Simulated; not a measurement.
**Sensitivity of the G0W0 gap of SnS2 (P-3m1)**

A base run on SnS2 (P-3m1), then changed inputs.

Program: an electronic-structure code. Level of theory: G0W0 on PBE, plane waves, PAW. Results are calculated unless marked as measured.

## 1. The structure

It takes space group P-3m1 (No. 164, trigonal). Conventional cell: a = 3.646 Å, b = 3.646 Å, c = 5.893 Å, α = 90.00°, β = 90.00°, γ = 120.00°. Sn has 6 S at 2.58 Å nearest. Nearest to S lie 3 Sn at 2.58 Å. Farther neighbours and most contacts between anions are not listed.

Coordinates:

```cif
data_structure
_symmetry_space_group_name_H-M 'P-3m1'
_symmetry_Int_Tables_number 164
_cell_length_a 3.6456
_cell_length_b 3.6456
_cell_length_c 5.8934
_cell_angle_alpha 90.000
_cell_angle_beta 90.000
_cell_angle_gamma 120.000
_cell_volume 67.83
loop_
_atom_site_label
_atom_site_type_symbol
_atom_site_symmetry_multiplicity
_atom_site_Wyckoff_symbol
_atom_site_fract_x
_atom_site_fract_y
_atom_site_fract_z
_atom_site_occupancy
Sn1 Sn 1 a 0.00000 0.00000 0.00000 1
S1 S 2 d 0.33333 0.66667 0.25224 1
```

Geometry: measured lattice cell, ions relaxed with PBE; the structure entry is the Materials Project's. The runs that relaxed it are not among those shown. The default PAW set here is soft_2. Its files were made with PBE.

## 2. The base run: 6×6×2 mesh, 202 empty bands, screening to 120 eV

Now the one-shot GW correction: screening in the RPA, then the self-energy of the levels asked for.

input.yaml reads:

```yaml
crystal:
  lattice:
    - [3.6456, 0.0, 0.0]
    - [-1.8228, 3.157182, 0.0]
    - [0.0, 0.0, 5.8934]
  atoms:
    - { symbol: Sn, position: [0.0, 0.0, 0.0] }
    - { symbol: S, position: [0.3333333333, 0.6666666667, 0.252241485] }
    - { symbol: S, position: [0.6666666667, 0.3333333333, 0.747758515] }
kpoints:
  mp_grid: { grid: [6, 6, 2] }
hamiltonian:
  xc: pbe
scf:
  occupations: { method: fixed }
gw:
  n_empty_bands: 202
  ecut_chi: 120
  qp_bands: [v2, c2]
  qp_kpoints: band_edges
  screening: { model: contour_deformation }
```

The run is started by

```console
> dft run input.yaml --threads 3 --pin off --max-ram 92160MiB --backend cuda --events-out ev --progress --plain --runs-dir out --devices 1 --max-vram 13GiB
```

Numbers of over 12 decimals in the logs are rounded to 6 here.

Log:

```text
GPUs: using 1 of 1 available (devices: 1).
Engine: dft, x86_64-unknown-linux-gnu
Pseudopotentials: kind: paw
Pseudopotential: Sn, paw, valence charge 14, recommended cutoff 420 eV (normal), Sn.paw
Pseudopotential: S, paw, valence charge 6, recommended cutoff 420 eV (normal), S.paw
Functional definition: PBE
  parameter kappa = 0.804
  parameter beta = 0.066725
  exchange = pbe_x(kappa = kappa, mu = beta*pi^2/3)
  correlation = pbe_c(beta = beta)
device memory: the entry about to start is reckoned to put 0.5 GiB on a device that reports 28.8 GiB free (of which the cap on the GPU budget leaves the run 13.0 GiB)
GPU FFT provider: cuFFT
GPU libraries: cuBLAS 13.8.2, cuFFT 12.4.0, cuSOLVER 12.3.4
Crystal: 3 atoms, lattice volume = 67.832 Å³
Basis set: ecut = 420 eV, 1315 PW (Γ)
Bands: 17, of which v1, the nominal top of the filled ones, is band 13 counted from 1 (12 counted from 0)
Symmetry: 12 space group operations
Space group: P-3m1 (ITA 164), of the structure as read, at distance tolerance 4.1e-5 Å
k-points: 14 of 72
Non-local potential: Sn, projectors of the file, l = 0: 2, l = 1: 2, l = 2: 2, l = 3: 2
Non-local potential: S, projectors of the file, l = 0: 2, l = 1: 2, l = 2: 2
PAW form: soft (Blöchl's): semilocal exchange-correlation on the pseudo side does not see the compensation charge
PAW one-centre angular grid: Sn, 590 points (default); XC on 64 Gauss nodes
PAW one-centre angular grid: S, 110 points (default); XC on 64 Gauss nodes
Initial density: superposition of atomic densities (neutral atoms: chi_scale 0, normalization atom), corrected by the library's trained network
Initial wavefunctions: pseudopotential atomic-orbital guess
GPU buffer pool allocated for 25000 grid points (all kernels)
GPU transforms: local potential and band sums: pruned to the plane-wave sphere, on 25×25×40
Functional: x = pbe(κ = 0.804, μ = 0.219515), c = pbe(β = 0.066725)
SCF iter   1: F=—  HF=-7829.414401 eV  |F-HF|=—  |Δ(HF+E_count)|=         —  Δρ=1.08e-3  dr2=6.30e-4  ethr=1.77e-3  ⟨swp⟩=5.0  Hψ=1124  notcnv=0  defer=24
preconditioner: auto → Resta (q_TF=auto, 2.325 Å⁻¹)  ε∞=3.1  [insulator: Δε(μ)=1.468 eV  Ē_g=16.036 eV  n_scr=22 (ndim 8)  ℏωp=23.0 eV  f_vac=0.022  ε∞_Penn≈3.1]
SCF iter   2: F=—  HF=-7829.413855 eV  |F-HF|=—  |Δ(HF+E_count)|=   5.46e-4  Δρ=5.80e-4  dr2=2.26e-4  ethr=2.42e-6  ⟨swp⟩=2.0  Hψ=562  notcnv=0  defer=26
SCF iter   3: F=—  HF=-7829.414029 eV  |F-HF|=—  |Δ(HF+E_count)|=   1.74e-4  Δρ=3.57e-4  dr2=5.80e-5  ethr=8.70e-7  ⟨swp⟩=2.0  Hψ=450  notcnv=0  defer=26
SCF iter   4: F=—  HF=-7829.413997 eV  |F-HF|=—  |Δ(HF+E_count)|=   3.21e-5  Δρ=1.45e-4  dr2=1.01e-5  ethr=2.23e-7  ⟨swp⟩=2.0  Hψ=326  notcnv=0  defer=25
[...]
E_nonlocal   = 27.055203
  E_hartree    = 836.480436
  E_xc         = -574.901232
  E_vxc        = -269.015905  (∫ρ·V_xc dr)
  E_paw        = -5343.259641  (= ΣΔE_a)
  E_vpaw       = -374.961473  (= ΣTr[D̂ρ^β])
  E_aug_tail   = 0.000003  (compensation charges beyond the density's cutoff)
  E_ewald      = -1600.611332
  E_smearing   = -0.000000  (= −TS)
  E_closure    = -0.000000  (closes the sum)
  Σ components = -7829.413994   (vs F -7829.413994, Δ=0.00e0)
--- Band table (eV; the first three rows and the last of 14) ---
  k-point 0: bands = [... 9 lower, 5.9449, 6.2053, 6.2053, 6.5233, 8.4550, 10.2352, 11.9967, 11.9967]
  k-point 1: bands = [... 9 lower, 5.8512, 5.8512, 6.3503, 6.3503, 9.6542, 10.3031, 11.7336, 11.7336]
  k-point 2: bands = [... 9 lower, 5.1672, 5.1880, 6.4356, 6.4910, 9.4009, 11.0285, 12.0246, 12.4517]
  k-point 13: bands = [... 9 lower, 2.4940, 2.9747, 6.1863, 6.1863, 9.5310, 11.8046, 11.8046, 13.5502]
--- G₀W₀: contour deformation, 7 samples at zero and on the imaginary axis and 1 off it, 72 q-points, 202 empty bands' worth ---
  eigenvalues of the whole cell's RPA ε∞ on this k-mesh (on a slab, of 1 + 4πα/V) = 5.6729, 8.5668, 8.5668; static W/v taken at q = 0 is 0.143699
  bands read: the sum over 215 bands ends inside a degenerate multiplet in 1 slot, whose members it reads at an even weight; the widest, k=12: bands 215 to 216 (counted from 1) at 1/2 each
  gw.qp_kpoints: band_edges: 12 of 14 stored k-points solved, in 1 pass; an edge of the gap read off the rows below is read off those points alone
    valence top: of the k-points left out ik 9 came nearest to being solved in a further pass, in band 13 (counted from 1, as in the quasiparticle table): it holds the edge there only if its correction is more favourable than any solved in that band by at least 0.656 eV; those differ by 0.093 eV
    conduction bottom: of the k-points left out ik 10 came nearest to being solved in a further pass, in band 14 (counted from 1, as in the quasiparticle table): it holds the edge there only if its correction is more favourable than any solved in that band by at least 0.693 eV; those differ by 0.167 eV
    ik  band        ε_KS         Σx   Σc(E_QP)       V_xc       Z   E_QP_lin       E_QP  E_QP is
     0    12      6.2053   -18.2744     1.9319   -15.8791  0.7334     5.7372     5.7419  root
     0    13      6.5233   -18.5565     2.2506   -15.7730  0.7316     5.9842     5.9904  root
     0    14      8.4550   -11.7042    -3.5542   -15.5570  0.7792     8.7546     8.7536  root
     0    15     10.2352    -7.8283    -4.1254   -12.1885  0.7906    10.4709    10.4699  root
     1    12      6.3503   -18.3556     1.8573   -16.0382  0.7365     5.8859     5.8903  root
     1    13      6.3503   -18.3556     1.8573   -16.0382  0.7365     5.8859     5.8903  root
     1    14      9.6542   -12.1832    -3.8553   -16.4262  0.7598    10.0445    10.0418  root
     1    15     10.3031    -8.1187    -4.1580   -12.5173  0.7891    10.5445    10.5437  root
[...]
13    12      6.1863   -18.2801     2.1848   -15.5683  0.7296     5.6528     5.6593  root
    13    13      6.1863   -18.2801     2.1848   -15.5683  0.7296     5.6528     5.6593  root
    13    14      9.5310   -11.8281    -4.0327   -16.2975  0.7393     9.9736     9.9677  root
    13    15     11.8046    -7.6277    -4.4475   -12.3770  0.7881    12.1075    12.1064  root
[key lines of the parts left out:]
SCF converged after 7 iterations
Free energy (F): -7829.413994 eV
Fermi energy:    6.523252 eV
```

The job ended after 12 s (1 × NVIDIA H100 80GB HBM3 (shared by 6 runs) with 3 threads of AMD EPYC 7R13 (Zen 3), shared host; peak memory 1.2 GiB).

Numbers from this step:

| Quantity | Value |
| --- | --- |
| bands summed | 215 |
| RPA ε∞ on this mesh (eigenvalues) | 5.673, 8.567, 8.567 |
| plane waves in the screening matrix | 197 |
| q-points in the mesh | 72 |
| G0W0 gap on the mesh | 2.280 eV |
| k of the valence top | 0, 0, 0 |
| k of the conduction bottom | 0, -0.5, -0.5 |
| starting gap on the mesh | 1.469 eV |
| Z at the valence top | 0.7316 |
| Z at the conduction bottom | 0.7682 |
| least direct G0W0 gap on the computed points | 2.757 eV |

The gap on the mesh goes from 1.47 eV to 2.28 eV, a correction of +0.81 eV. Between the two edge states, bare exchange in place of the xc potential would open the gap by 6.38 eV, and correlation takes back 5.57 eV.

## 3. Variant: wider window of levels

Changes to input.yaml since step 2:

```diff
@@ -16,6 +16,6 @@
 gw:
-  n_empty_bands: 202
-  ecut_chi: 120
-  qp_bands: [v2, c2]
-  qp_kpoints: band_edges
+  n_empty_bands: 154
+  ecut_chi: 100
+  qp_bands: [v8, c6]
+  qp_kpoints: [[0, 0, 0]]
   screening: { model: contour_deformation }
```

Log:

```text
GPUs: using 1 of 1 available (devices: 1).
[...]
GPU FFT provider: cuFFT
GPU libraries: cuBLAS 13.8.2, cuFFT 12.4.0, cuSOLVER 12.3.4
Crystal: 3 atoms, lattice volume = 67.832 Å³
Basis set: ecut = 420 eV, 1315 PW (Γ)
Bands: 17, of which v1, the nominal top of the filled ones, is band 13 counted from 1 (12 counted from 0)
[... 1 set-up line as in the run before ...]
[...]
k-points: 14 of 72
[...]
GPU buffer pool allocated for 25000 grid points (all kernels)
[...]
SCF iter   1: F=—  HF=-7829.414401 eV  |F-HF|=—  |Δ(HF+E_count)|=         —  Δρ=1.08e-3  dr2=6.30e-4  ethr=1.77e-3  ⟨swp⟩=5.0  Hψ=1124  notcnv=0  defer=24
[...]
SCF iter   7: F=-7829.413994 eV  HF=-7829.413994 eV  |F-HF|=1.52e-8  |Δ(HF+E_count)|=   1.38e-7  Δρ=5.10e-6  dr2=1.84e-8  ethr=3.85e-10  ⟨swp⟩=6.0  Hψ=980  notcnv=0
SCF 1 converged in 7 iterations: F = -7829.413994 eV  dr2 = 1.84e-8
[...]
NSCF: frozen V_eff on 14 k-points, pencils in batches of 32, up to order 68
[...]
NSCF: frozen V_eff on 14 k-points
G₀W₀ screening: q 1/14
[... further progress lines ...]
SCF converged after 7 iterations
Free energy (F): -7829.413994 eV
[...]
Internal energy: -7829.413994 eV  (E = F + TS)
E sigma→0 (E₀):  -7829.413994 eV
Fermi energy:    6.523252 eV
[...]
--- Band table (eV; the first three rows and the last of 14) ---
  k-point 0: bands = [... 9 lower, 5.9449, 6.2053, 6.2053, 6.5233, 8.4550, 10.2352, 11.9967, 11.9967]
  k-point 1: bands = [... 9 lower, 5.8512, 5.8512, 6.3503, 6.3503, 9.6542, 10.3031, 11.7336, 11.7336]
  k-point 2: bands = [... 9 lower, 5.1672, 5.1880, 6.4356, 6.4910, 9.4009, 11.0285, 12.0246, 12.4517]
  k-point 13: bands = [... 9 lower, 2.4940, 2.9747, 6.1863, 6.1863, 9.5310, 11.8046, 11.8046, 13.5502]
[...]
`?` marks the rows in doubt; gw_qp.tsv's column doubts and the gw_qp event give each row's grounds
[...]
0     6     -7.2292   -23.0127     8.1342   -14.8618  0.5285    -7.2459    -7.2459  root ?
     0     7     -5.2036   -23.8541     7.5818   -16.1888  0.6281    -5.2874    -5.2871  root
     0     8      0.8457   -18.8563     4.0660   -14.1844  0.7141     0.2256     0.2397  root
     0     9      5.9449   -18.0730     2.1334   -15.5154  0.7377     5.5167     5.5206  root
     0    10      5.9449   -18.0730     2.1334   -15.5154  0.7377     5.5167     5.5206  root
     0    11      6.2053   -18.2744     2.0168   -15.8791  0.7345     5.8237     5.8268  root
     0    12      6.2053   -18.2744     2.0168   -15.8791  0.7345     5.8237     5.8268  root
     0    13      6.5233   -18.5565     2.3403   -15.7730  0.7325     6.0759     6.0801  root
     0    14      8.4550   -11.7042    -3.4673   -15.5570  0.7800     8.8422     8.8405  root
     0    15     10.2352    -7.8283    -4.0648   -12.1885  0.7921    10.5323    10.5305  root
     0    16     11.9967    -8.4878    -4.6627   -13.6083  0.7680    12.4565    12.4544  root
     0    17     11.9967    -8.4878    -4.6627   -13.6083  0.7680    12.4565    12.4544  root
     0    18     15.3970    -6.1432    -5.0132   -11.4964  0.7635    15.7380    15.7371  root
     0    19     16.0489    -6.5002    -5.1937   -12.1055  0.7754    16.4635    16.4605  root
```

It took 10 s on 1 × NVIDIA H100 80GB HBM3 (shared by 6 runs) with 3 threads; peak memory 1.1 GiB.

Absolute levels on the run's own zero. QP, by row:

```csv
k index,band,KS (eV),Sigma_x (eV),Sigma_c (eV),Vxc (eV),Z,QP linearised (eV),QP (eV),source,doubts
0,6,-7.229,-23.01,8.134,-14.86,0.5285,-7.246,-7.246,root,z_under_floor
0,7,-5.204,-23.85,7.582,-16.19,0.6281,-5.287,-5.287,root,
0,8,0.8457,-18.86,4.066,-14.18,0.7141,0.2256,0.2397,root,
0,9,5.945,-18.07,2.133,-15.52,0.7377,5.517,5.521,root,
0,10,5.945,-18.07,2.133,-15.52,0.7377,5.517,5.521,root,
0,11,6.205,-18.27,2.017,-15.88,0.7345,5.824,5.827,root,
0,12,6.205,-18.27,2.017,-15.88,0.7345,5.824,5.827,root,
0,13,6.523,-18.56,2.34,-15.77,0.7325,6.076,6.08,root,
0,14,8.455,-11.7,-3.467,-15.56,0.78,8.842,8.841,root,
0,15,10.24,-7.828,-4.065,-12.19,0.7921,10.53,10.53,root,
0,16,12,-8.488,-4.663,-13.61,0.768,12.46,12.45,root,
0,17,12,-8.488,-4.663,-13.61,0.768,12.46,12.45,root,
0,18,15.4,-6.143,-5.013,-11.5,0.7635,15.74,15.74,root,
0,19,16.05,-6.5,-5.194,-12.11,0.7754,16.46,16.46,root,
```

Against the base:

```
              setting        base      variant
          empty bands         202          154
screening cutoff (eV)         120          100
         levels asked    v2 to c2     v8 to c6
         points asked  band edges  [[0, 0, 0]]
```

## 4. Results

```yaml
base: 2.28 eV, 12 s
wider_window_of_levels: direct gap at the listed points 2.76 eV, 10 s
```

Wider window of levels: only the listed points were computed; the least direct gap there is 2.76 eV, with empty bands, screening cutoff, levels asked and points asked changed against the base. All runs here use a coarse mesh and modest cutoffs; they test settings and are not final values. The 6×6×2 mesh is coarse for this cell (its supercell is 12 Å along the shortest edge). The RPA ε∞ on it, from the PBE start, is 5.67 and 8.57; such meshes misread the long-range screening, most where the gap is narrow. The many-body steps are scalar-relativistic: spin-orbit coupling is not in them.

[Paths, hosts, dates, memory and timing lines, banners, echoed tables and standing remarks are left out of the program output.]

[Logs are printed without paths, hosts, clocks, repeated set-up lines and the standing remarks that a program may print on its own settings, such as how far it seeks lower states.]

[Runs of the session that timed out or met a known fault of the program may be left out.]

[Cells called generated may have been cut or substituted from an entry of the Crystallography Open Database or the Materials Project.]

[Hosts, paths, dates, database ids (printed as entryN), source tags and the programs' standing remarks are cut or masked in the printed files.]
